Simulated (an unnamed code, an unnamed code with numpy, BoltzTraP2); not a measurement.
# BaO: Seebeck coefficient, 600 K against p-type doping, fitted and tested on a withheld row

System: BaO, 2 Ba and 2 O in the cell, space group P6_3/mmc. Cell as run: a = 3.703, b = 3.703, c = 6.472 Å, angles 90.0, 90.0, 120.0°, 4 atoms. From the study “Band extrema and thermoelectric coefficients of BaO”.

Method: DFT LDA, scalar-relativistic, plane waves, PAW (unnamed code). Settings shared by all rows: cutoff 420 eV. Semilocal functionals usually give gaps that are too small, and light masses that are too light along with them. Spin–orbit coupling is left out, which can shift and split bands of the heavier elements.

Boltzmann transport in rigid bands with a constant relaxation time, without phonon drag. Mean of the diagonal.

Results; the value marked ? is withheld:

```tsv
p-type doping (cm⁻³)	Seebeck coefficient, 600 K (μV/K)
1.000e17	1004.2
1.000e18	805.7
3.000e18	711.1
1.000e19	?
3.000e19	513.0
1.000e20	410.0
3.000e20	317.3
1.000e21	219.8
```

**Question.** What Seebeck coefficient, 600 K should the row at p-type doping = 1.000e19 cm⁻³ hold? Fit a suitable law to the other rows.

**Law.** For a non-degenerate semiconductor the Seebeck coefficient moves by (k/e) ln 10 = 198 μV/K for each decade of carriers, a straight line in log10 n. Only rows with |S| over 200 μV/K (a picked bound, near the onset of degeneracy) and past any maximum of |S| are used. In symbols, S = c0 + c1 log10 n, with Seebeck coefficient, 600 K in μV/K.

**Fit.** Least squares on 7 rows: the means are 19.2044 for log10 n and 568.729 for the value; the sums about the means are Sxx = 12.39 and Sxy = -2436.9. So c1 = Sxy/Sxx = -196.682 and c0 = 568.729 − c1 × 19.2044 = 4345.9.

```tsv
p-type doping (cm⁻³)	log10 n	computed	fit	computed − fit
1.000e17	17	1004.2	1002.31	1.89
1.000e18	18	805.7	805.62	0.08
3.000e18	18.477	711.1	711.81	-0.71
3.000e19	19.477	513.0	515.12	-2.12
1.000e20	20	410.0	412.26	-2.26
3.000e20	20.477	317.3	318.44	-1.14
1.000e21	21	219.8	215.58	4.22
```

The slope is -197 μV/K a decade, 99 % of the non-degenerate 198.

**Prediction.** At p-type doping = 1.000e19 cm⁻³, log10 n = 19, so the law predicts 608.94 μV/K. The computed value is 607.4 μV/K, 1.54 below the prediction (0.3 % of it). The row lies between fitted rows, so this is an interpolation. The miss is smaller than the rms residual of the fit, 2.17.

Wall times in the study that this comes from, which may hold more runs than are used here (unnamed code, LDA, BaO, 4 atoms, cutoff 420 eV), all on 2 threads of Arm Neoverse V2, shared host:

| run | k-mesh | dense mesh | runs | wall time |
| --- | --- | --- | --- | --- |
| SCF | 6×6×4 | – | 1 | 1.5 s |
| cell relaxation | 9×9×4 | – | 3 | 3.4 to 12 s each |
| SCF | 9×9×4 | – | 1 | 2.3 s |
| SCF, dense-mesh levels and bands, from a saved state | 9×9×4 | 18×18×10 | 1 | 12 s |
| SCF and states at listed k-points, from a saved state | 9×9×4 | – | 1 | 9 s |

[Launcher and loader lines and one remark on files are left out of these logs.]

[Logs are printed without paths, hosts, clocks, repeated set-up lines and the standing remarks that a program may print on its own settings, such as how far it seeks lower states.]

[Hosts, paths, dates, database ids (printed as entryN), source tags and the programs' standing remarks are cut or masked in the printed files.]
